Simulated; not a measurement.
# One crystal, many levels of theory: PtSe2 (layers cut from the bulk crystal)

What gap does each level of theory give for PtSe2 (layers cut from the bulk crystal), and in what time?

Calculated with an electronic-structure code; density functionals, hybrids and G0W0, plane waves, PAW.

Report form: the programs' logs are mostly left out.

## (1) Set-up

The cell holds 3 atoms: 2 Se and 1 Pt. Its edges and angles: a = 3.710 Å, b = 3.710 Å, c = 28.500 Å, α = 90.0°, β = 90.0°, γ = 120.0°. It derives from PtSe2. Vacuum lies along c.

As a file:

```cif
data_structure
_symmetry_space_group_name_H-M 'P 1'
_symmetry_Int_Tables_number 1
_cell_length_a 3.7097
_cell_length_b 3.7097
_cell_length_c 28.5000
_cell_angle_alpha 90.000
_cell_angle_beta 90.000
_cell_angle_gamma 120.000
_cell_volume 339.66
loop_
_atom_site_label
_atom_site_type_symbol
_atom_site_fract_x
_atom_site_fract_y
_atom_site_fract_z
_atom_site_occupancy
Se1 Se 0.66667 0.33333 0.45361 1
Pt2 Pt 0.00000 0.00000 0.50000 1
Se3 Se 0.33333 0.66667 0.54639 1
```

The structure was relaxed with PBE-D3(BJ). In the band run's own cell and settings the largest force is 0.07 eV/Å. The runs that relaxed it are not among those shown. Spin-orbit coupling is left out unless a step names it. The default PAW set here is soft_2. Its files were made with PBE. The Coulomb interaction is cut off across the vacuum.

## (2) PBE on the 6×6×1 mesh

Levels along a band path and on the mesh show where this functional puts the band edges.

This step: DFT, PBE, plane waves, PAW.

input.yaml

```yaml
crystal:
  lattice:
    - [3.7096730211, 0.0, 0.0]
    - [-1.8548365106, 3.212671076, 0.0]
    - [0.0, 0.0, 28.5]
  atoms:
    - { symbol: Se, position: [0.6666666667, 0.3333333333, 0.4536101987] }
    - { symbol: Pt, position: [0.0, 0.0, 0.5] }
    - { symbol: Se, position: [0.3333333333, 0.6666666667, 0.5463898013] }
  periodic: [true, true, false]
kpoints:
  mp_grid: { grid: [6, 6, 1] }
  band_path:
    path:
      - [0, 0, 0]
      - [0.5, 0, 0]
      - [0.3333333333333, 0.3333333333333, 0]
      - [0, 0, 0]
    npoints: 10
hamiltonian:
  xc: pbe
scf:
  occupations: { method: fermi_dirac, width: 0.02 }
  n_extra_bands: 5
output:
  eigenvalues: true
  forces: true
  stress: true
  write_density: true
  write_potential: true
  elf: true
  volumetric_format: npy
```

Launch:

```
$ dft run input.yaml --threads 3 --pin off --max-ram 92160MiB --backend cuda --events-out ev --progress --plain --runs-dir out --devices 1 --max-vram 13GiB
```

It took 8.6 s on 1 × NVIDIA H100 80GB HBM3 (shared by 6 runs) with 3 threads of AMD EPYC 7R13 (Zen 3), shared host; peak memory 1 GiB; 9.9 s of CPU time.

Numbers from this step:

- filled bands: 25
- gap: 1.385 eV
- valence top at: k = (0.033, 0.033, 0.000)
- conduction bottom at: k = (0.250, 0.000, 0.000)
- least direct gap: 1.579 eV
- cell height: 28.5 Å
- thickness between outer atoms: 2.644 Å
- ionisation potential (top face): 5.665 eV
- electron affinity (top face): 4.279 eV

Over mesh and path the gap is 1.385 eV, from k = (0.033, 0.033, 0.000) to k = (0.250, 0.000, 0.000). The least direct gap found is 1.579 eV, at k = (0.200, 0.000, 0.000). On the 6×6×1 mesh alone the same run gives 1.641 eV, so that mesh misses an edge of PBE: 1.641 − 1.385 = +0.256 eV. The program's warnings for this run: xc potential rough in thin density.

## (3) PBE+SOC on the 6×6×1 mesh

This run has two-component orbitals with spin-orbit coupling.

This step: DFT, PBE with spin-orbit coupling, plane waves, PAW.

input.yaml, the sections that differ from step 2:

```yaml
kpoints:
  mp_grid: { grid: [6, 6, 1] }
  band_path:
    path:
      - [0.0, 0.0, 0.0]
      - [0.5, 0.0, 0.0]
      - [0.3333333333, 0.3333333333, 0.0]
      - [0.0333333333, 0.0333333333, 0.0]
      - [0.25, 0.0, 0.0]
      - [0.2, 0.0, 0.0]
    npoints: 1
scf:
  occupations: { method: fixed }
  n_extra_bands: 10
magnetization:
  noncollinear: true
  spin_orbit: true
output:
  eigenvalues: true
  forces: true
  stress: true
# crystal, hamiltonian: as in step 2
```

The job ended after 7.8 s (1 × NVIDIA H100 80GB HBM3 (shared by 6 runs) with 3 threads; peak memory 1.1 GiB; 13 s of CPU time).

This step gave:

* gap: 1.209 eV
* valence top at: Γ
* conduction bottom at: k = (0.250, 0.000, 0.000)
* least direct gap: 1.432 eV
* cell height: 28.5 Å
* thickness between outer atoms: 2.644 Å
* ionisation potential (top face): 5.468 eV
* electron affinity (top face): 4.259 eV

Over mesh and listed points the gap is 1.209 eV, from k = Γ to k = (0.250, 0.000, 0.000). The least direct gap found is 1.432 eV, at k = (0.200, 0.000, 0.000). On the 6×6×1 mesh alone the same run gives 1.448 eV, so that mesh misses an edge of PBE+SOC: 1.448 − 1.209 = +0.239 eV. PBE+SOC against PBE: 1.209 − 1.385 = −0.176 eV. Mesh, set of files and cutoff are the same, but the valence top lies at another k point, so this need not be the shift of one pair of states. The spin-orbit run sees mesh and listed points alone, so its gap is an upper bound: the coupling can move an edge off these points, and the change over the zone, its sign included where it is small, is not known.

## (4) HSE06 on the 6×6×1 mesh

HSE06 mixes in a quarter of exact exchange at short range.

This step: DFT, HSE06, plane waves, PAW.

Edit input.yaml of step 3 so:

```diff
@@ -22,12 +22,7 @@
 hamiltonian:
-  xc: pbe
+  xc: hse06
 scf:
   occupations: { method: fixed }
-  n_extra_bands: 10
-magnetization:
-  noncollinear: true
-  spin_orbit: true
+  n_extra_bands: 5
 output:
   eigenvalues: true
-  forces: true
-  stress: true
```

The job ended after 20 s (1 × NVIDIA H100 80GB HBM3 (shared by 6 runs) with 3 threads; peak memory 1.6 GiB; 33 s of CPU time).

This step gave:

| Quantity | Value |
| --- | --- |
| gap | 1.949 eV |
| valence top at | Γ |
| conduction bottom at | k = (0.250, 0.000, 0.000) |
| least direct gap | 2.243 eV |
| ionisation potential (top face) | 6.127 eV |
| electron affinity (top face) | 4.178 eV |
| exact-exchange fraction | 0.25 |

Over mesh and listed points the gap is 1.949 eV, from k = Γ to k = (0.250, 0.000, 0.000). The least direct gap found is 2.243 eV, at k = (0.200, 0.000, 0.000). On the 6×6×1 mesh alone the same run gives 2.200 eV, so that mesh misses an edge of HSE06: 2.200 − 1.949 = +0.251 eV. HSE06 against PBE: 1.949 − 1.385 = +0.564 eV. Mesh, set of files and cutoff are the same, but the valence top lies at another k point, so this need not be the shift of one pair of states.

## (5) G0W0@PBE, 6×6×1 mesh, 451 empty bands, screening to 70 eV

G0W0 replaces the xc potential by a self-energy built once from the orbitals of the start. Levels are corrected in the window of bands that the input names, at points of the mesh.

This step: G0W0 on PBE, plane waves, PAW.

input.yaml

```yaml
crystal:
  lattice:
    - [3.7096730211, 0.0, 0.0]
    - [-1.8548365106, 3.212671076, 0.0]
    - [0.0, 0.0, 28.5]
  atoms:
    - { symbol: Se, position: [0.6666666667, 0.3333333333, 0.4536101987] }
    - { symbol: Pt, position: [0.0, 0.0, 0.5] }
    - { symbol: Se, position: [0.3333333333, 0.6666666667, 0.5463898013] }
  periodic: [true, true, false]
kpoints:
  mp_grid: { grid: [6, 6, 1] }
hamiltonian:
  xc: pbe
scf:
  occupations: { method: fixed }
  convergence: { dr2_threshold: 1.0e-10 }
gw:
  n_empty_bands: 451
  ecut_chi: 70.0
  qp_bands: [v2, c2]
  qp_kpoints: band_edges
  screening: { model: contour_deformation }
```

The job ended after 23 s (1 × NVIDIA H100 80GB HBM3 (shared by 6 runs) with 3 threads; peak memory 1.8 GiB; 37 s of CPU time).

Numbers from this step:

- bands summed: 476
- plane waves in the screening matrix: 477
- G0W0 gap over the corrected points: 2.470 eV
- k of the valence top: 0, 0, 0
- k of the conduction bottom: 0, 0.1667, 0
- starting gap on the mesh: 1.641 eV
- Z at the valence top: 0.7122
- Z at the conduction bottom: 0.7203
- least direct G0W0 gap over the corrected points: 2.541 eV

Over 6 of 7 irreducible mesh points the G0W0 gap is 2.470 eV, from k = Γ to k = (0.000, 0.167, 0.000). The PBE gap of this run on the mesh is 1.641 eV. The two states that bound the G0W0 gap lie that far apart at the start, so the correction of the gap is 2.470 − 1.641 = +0.829 eV.

## (6) The ladder

Each gap is the least one over the points named; times are wall times on shared hosts, not benchmarks. A G0W0 time includes the run's own self-consistent start. Runs with listed points see these and the mesh alone, so an edge that moves elsewhere is missed. Rows marked * are further runs, not shown as steps, whose inputs differ from the G0W0 step on the same start in the columns given; solver thresholds can differ too.

| level | mesh | files, cutoff | bands summed, screening | points | gap (eV) | valence top | conduction bottom | least direct gap (eV) | time |
| --- | --- | --- | --- | --- | --- | --- | --- | --- | --- |
| PBE | 6×6×1 | soft_2 PAW, 420 eV | - | mesh and path | 1.385 | (0.033, 0.033, 0.000) | (0.250, 0.000, 0.000) | 1.579 | 8.6 s |
| PBE+SOC | 6×6×1 | soft_2 PAW, 420 eV | - | mesh and listed points | 1.209 | Γ | (0.250, 0.000, 0.000) | 1.432 | 7.8 s |
| HSE06 | 6×6×1 | soft_2 PAW, 420 eV | - | mesh and listed points | 1.949 | Γ | (0.250, 0.000, 0.000) | 2.243 | 20 s |
| G0W0@PBE* | 6×6×1 | soft_2 PAW, 420 eV | 205, 38 eV | 6 of 7 irreducible mesh points | 2.390 | Γ | (0.000, 0.167, 0.000) | 2.473 | 14 s |
| G0W0@PBE | 6×6×1 | soft_2 PAW, 420 eV | 476, 70 eV | 6 of 7 irreducible mesh points | 2.470 | Γ | (0.000, 0.167, 0.000) | 2.541 | 23 s |

## (7) Results

| Item | Value |
| --- | --- |
| PBE, over mesh and path | 1.385 eV |
| PBE+SOC, over mesh and listed points | 1.209 eV |
| HSE06, over mesh and listed points | 1.949 eV |
| G0W0@PBE (476 bands, 6×6×1), over 6 of 7 irreducible mesh points | 2.470 eV |
| known limits | finite bands, screening cutoff and k mesh; no spin-orbit coupling in G0W0; no spin polarisation; screening cutoff under 40 eV in some runs |

What this shows: The rows run from 1.209 eV (PBE+SOC) to 2.470 eV (G0W0@PBE (476 bands, 6×6×1)). They differ in bands and screening cutoff of G0W0 and the points over which the gap was sought as well as in level, so only pairs that share these are like for like. G0W0@PBE (476 bands, 6×6×1) moves the gap of its own start on the mesh by 2.470 − 1.641 = +0.829 eV, between the same two levels. Over mesh and path, PBE puts the valence top at k = (0.033, 0.033, 0.000) and conduction bottom at k = (0.250, 0.000, 0.000), where no G0W0 correction was computed. The G0W0 gap over the whole zone is therefore not known from this run; at its settings it can only be equal to or under the 2.470 eV found, and no correction is carried over from another point. For the start itself the gap is 1.385 eV over mesh and path and 1.641 eV on the mesh of the G0W0 run. What spin-orbit coupling does to the G0W0 levels was not computed, so no sum with the G0W0 gap is formed. For G0W0@PBE: from 205 bands and 38 eV to 476 bands and 70 eV the gap moves by 2.470 − 2.390 = +0.080 eV; bands and screening cutoff rise together, so their parts are not told apart. Two runs can't test a law of convergence, so the limit is not known. The G0W0 runs are scalar-relativistic. The runs have no spin polarisation, and the cell holds Pt; whether a magnetic state lies lower is not shown here. Where d states form a band edge, one-shot GW is known to depend on its start; the orbital character of the edges was not analysed here. No pair of G0W0 runs that differ in the mesh alone is shown (6×6×1 is a supercell whose nearest images lie 22 Å apart), so the error from the mesh is not known here. G0W0 is shown with one set of atomic data (soft_2 PAW), so the error from the files is not known here. A screening cutoff under 40 eV is crude: G0W0@PBE with 205 bands at 38 eV.

[Paths, hosts, dates, memory and timing lines, banners, echoed tables and standing remarks are left out of the program output.]

[Logs are printed without paths, hosts, clocks, repeated set-up lines and the standing remarks that a program may print on its own settings, such as how far it seeks lower states.]

[Runs of the session that timed out or met a known fault of the program may be left out.]

[Cells called generated may have been cut or substituted from an entry of the Crystallography Open Database or the Materials Project.]

[Hosts, paths, dates, database ids (printed as entryN), source tags and the programs' standing remarks are cut or masked in the printed files.]
